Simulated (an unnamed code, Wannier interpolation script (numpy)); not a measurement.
# Strain and the Hall conductivities of InHg, part 2 of 2

Aim: follow the Hall conductivities of InHg as the cell is strained.

unnamed code; PBE, plane waves, spinors with spin–orbit coupling; Wannier interpolation.

So far. Step 6 (The Wannier set): The run wrote the overlaps, projections and energies for the next step. Step 8 (SCF on spinors, the unnamed code): The run, held to time reversal, converged; its Fermi energy lies at 13.56 eV on this program's zero.

## (9) Overlaps and projections

Level of this step: PBE plane-wave DFT on spinors with spin-orbit coupling, PAW potentials; Wannier functions (unnamed code).

The Wannier step is made anew for this run.

Trial orbitals: In 5s, In 5p, Hg 6s, Hg 6p and Hg 5d (26 spinor functions). The windows are counted from the Fermi energy of the run before: outer to 30.2 eV above it, frozen to 3.0 eV.

File input.yaml:

```yaml
crystal:
  lattice:
    - [1.77785735, 1.02644642, 4.31331686]
    - [-1.77785735, 1.02644642, 4.31331686]
    - [0.0, -2.05289283, 4.31331686]
  atoms:
    - { symbol: In, position: [0.5, 0.5, 0.5] }
    - { symbol: Hg, position: [0.0, 0.0, 0.0] }
kpoints:
  mp_grid: { grid: [7, 7, 7] }
scf:
  occupations: { method: fermi_dirac, width: 0.05 }
  n_extra_bands: 13
  max_iter: 120
hamiltonian:
  xc: pbe
magnetization:
  noncollinear: true
  spin_orbit: true
checkpoint:
  read: ck
output:
  wannier:
    kmesh: [5, 5, 5]
    projections:
      - { species: In, l: s, shell: 5 }
      - { species: In, l: p, shell: 5 }
      - { species: Hg, l: s, shell: 6 }
      - { species: Hg, l: p, shell: 6 }
      - { species: Hg, l: d, shell: 5 }
    seedname: w
    disentanglement: { window: [3.38, 43.79], frozen_window: [3.38, 16.56] }
```

Started as:

```sh
$ dft run input.yaml --threads 2 --pin off --max-ram 5120MiB --backend cpu --events-out ev --progress --plain --runs-dir out
```

Numbers of over 12 decimals in the logs are rounded to 6 here.

Output:

```text
[...]
Crystal: 2 atoms, lattice volume = 47.228 Å³
Basis set: ecut = 420 eV, 909 PW (Γ)
Bands: 46, of which v1, the nominal top of the filled ones, is band 33 counted from 1 (32 counted from 0)
Symmetry: 12 space group operations + 12 with time reversal
[...]
k-points: 44 of 343
Projection manifold: j_resolved (fully-relativistic pseudo-atomic orbitals)
[...]
k-point 0: bands = [... 29 lower, 7.0681, 12.3300, 12.3300, 14.2432, 14.2432, 19.5224, 19.5224, 20.3566, ... 9 higher]
  k-point 1: bands = [... 29 lower, 6.9920, 12.4743, 12.4743, 14.7331, 14.7331, 17.6975, 17.6975, 19.6393, ... 9 higher]
  k-point 2: bands = [... 29 lower, 7.0922, 12.2635, 12.2635, 14.6398, 14.6398, 16.5957, 16.5957, 18.7905, ... 9 higher]
  k-point 43: bands = [... 29 lower, 7.0006, 7.3169, 7.3169, 17.5029, 17.5029, 19.2968, 19.2968, 20.8438, ... 9 higher]
[key lines of the parts left out:]
SCF converged after 2 iterations
Magnetization: |M| = 0.0000 μB,  M = (+0.0000, +0.0000, +0.0000) μB
Free energy (F): -19453.780526 eV
Fermi energy:    13.562212 eV
```

Elapsed: 44 s, on 2 threads of Arm Neoverse V1, shared host; peak memory 0.92 GiB; 82 s of CPU time.

The run wrote the overlaps, projections and energies for the next step.

## (10) Interpolation on dense meshes

The script again builds its own model from the overlaps and sums it.

File berry.in:

```
seed = w
model = projections
fermi_energy = 13.56220
temperature = 300
threads = 2
electrons = 15
meshes = 20 20 20  40 40 40  60 60 60
reduce_mesh = true
outer_window = 3.38 43.72
frozen_window = 3.38 16.56
subspace_iterations = 15
spread_steps = 150
start = atomic
l_leaves_out = 4  # p shells of the metals
broadening = 0.1
bands_file = bands.tsv
path = 0 0 0  0.5 0.5 0.5  0.79557972 0.20442028 0.5  0.5 -0.20442029 0.20442029  0.5 -1e-10 6e-10  0 0 0
check_window = 1.5
```

Started as:

```sh
$ python berry.py berry.in
```

Output:

```text
Wannier interpolation of Berry-phase quantities

 bands 84, functions 26, k-points 125 (5 5 5), neighbours 8
 states in the outer window: 58 to 64; frozen: 14 to 20
 subspace: Omega_I = 26.6252 A^2 after 15 iterations; least singular value of the projections 1.82e-01; spread descent 45 steps; share on the trial orbitals 0.9857
 total spread 42.2454 A^2
   n      centre (A)                     spread (A^2)
   1    0.0000    0.0000    6.4700     1.8043
   2    0.0000    0.0000    6.4700     1.8043
   3    0.0000    0.0000    6.4700     1.9869
   4    0.0000    0.0000    6.4700     1.9869
   5    0.0000    0.0000    6.4700     2.3318
   6    0.0000    0.0000    6.4700     2.3318
[...]
sums are averaged over 24 operations of the point group (12 with time reversal)
 Fermi level of the model for 15 electrons at 300 K: 13.3694 eV (-193 meV from the typed one)

 bands on the path within 1.5 eV of the Fermi level: miss against the run's own, r.m.s. 98.4 meV, largest 243 meV (256 levels)
 model ready after 15 s

 anomalous Hall conductivity at the Fermi level (S/cm)
   mesh            T = 0: yz          zx          xy    |  T: yz          zx          xy       seconds   points summed
   20   20   20          0.0         0.0         0.0  |         0.0         0.0         0.0       6.9      8000
   40   40   40          0.0         0.0         0.0  |         0.0         0.0         0.0       5.5      8125
   60   60   60          0.0         0.0         0.0  |         0.0         0.0         0.0      15.4     23625
 mesh 20 20 20: spin Hall z:xy x:yz y:zx     214.8     312.2     266.4; orbital     -78.1      -2.2    -178.9; Nernst   0.000   0.000   0.000
 mesh 40 40 40: spin Hall z:xy x:yz y:zx     208.8     344.2     297.5; orbital     -65.8     -29.5    -171.9; Nernst   0.000   0.000   0.000
 mesh 60 60 60: spin Hall z:xy x:yz y:zx     193.2     303.9     261.2; orbital     -60.4      -9.6    -153.4; Nernst   0.000   0.000   0.000
 largest part removed by the averaging on the shifted mesh 20 20 20 (noise of model and mesh): ahc 0, shc 75, ohc 66

 at the Fermi level, T = 300 K: states below 14.997, density of states 0.811 /eV a cell
[...]
plasma energies xx yy zz (eV):    9.261    9.261    9.225
[...]
spin Hall conductivity ((hbar/e) S/cm); rows current, columns field
   x        20.9        0.0        0.0
             0.0      -20.9      303.9
             0.0     -261.2        0.0
   y         0.0      -20.9     -303.9
           -20.9        0.0        0.0
           261.2        0.0        0.0
   z         0.0      193.2        0.0
          -193.2        0.0        0.0
             0.0        0.0        0.0
 orbital (atom-centred) Hall conductivity ((hbar/e) S/cm); rows current, columns field
   x       -42.3        0.0        0.0
             0.0       42.3       -9.6
             0.0      153.4        0.0
   y         0.0       42.3        9.6
            42.3        0.0        0.0
          -153.4        0.0        0.0
   z         0.0      -60.4        0.0
            60.4        0.0        0.0
             0.0        0.0        0.0
[...]
done after 43 s
```

It took 43 s on 2 threads; peak memory 0.57 GiB.

The model misses the run's bands near the Fermi energy by more than 50 meV r.m.s. or 400 meV, so its sums are not taken as properties.

Read from the output:

```
least singular value of the projections            : 0.1817
miss along the path near the Fermi energy, r.m.s.  : 0.09842 eV
miss along the path near the Fermi energy, largest : 0.2433 eV
```

## (11) Outcome

```yaml
comparison: none obtained
```

**Reading.** Fewer than two runs gave values that stand (unstrained: the model missed its limits, axial strain -0.040: the model missed its limits and volume strain -0.030: the model missed its limits), so the series gives no comparison.

[Logs and program files are shortened in this print: banners, set-up blocks, solver, clock and traceback lines can be left out without a mark of their own.]

[Logs are printed without paths, hosts, clocks, repeated set-up lines and the standing remarks that a program may print on its own settings, such as how far it seeks lower states.]

[Hosts, paths, dates, database ids (printed as entryN), source tags and the programs' standing remarks are cut or masked in the printed files.]

[Where a cell is said to come from a database of computed structures, the database is the Materials Project.]

[Lattice constants of own cells that a recipe calls measured were typed without a cited source.]
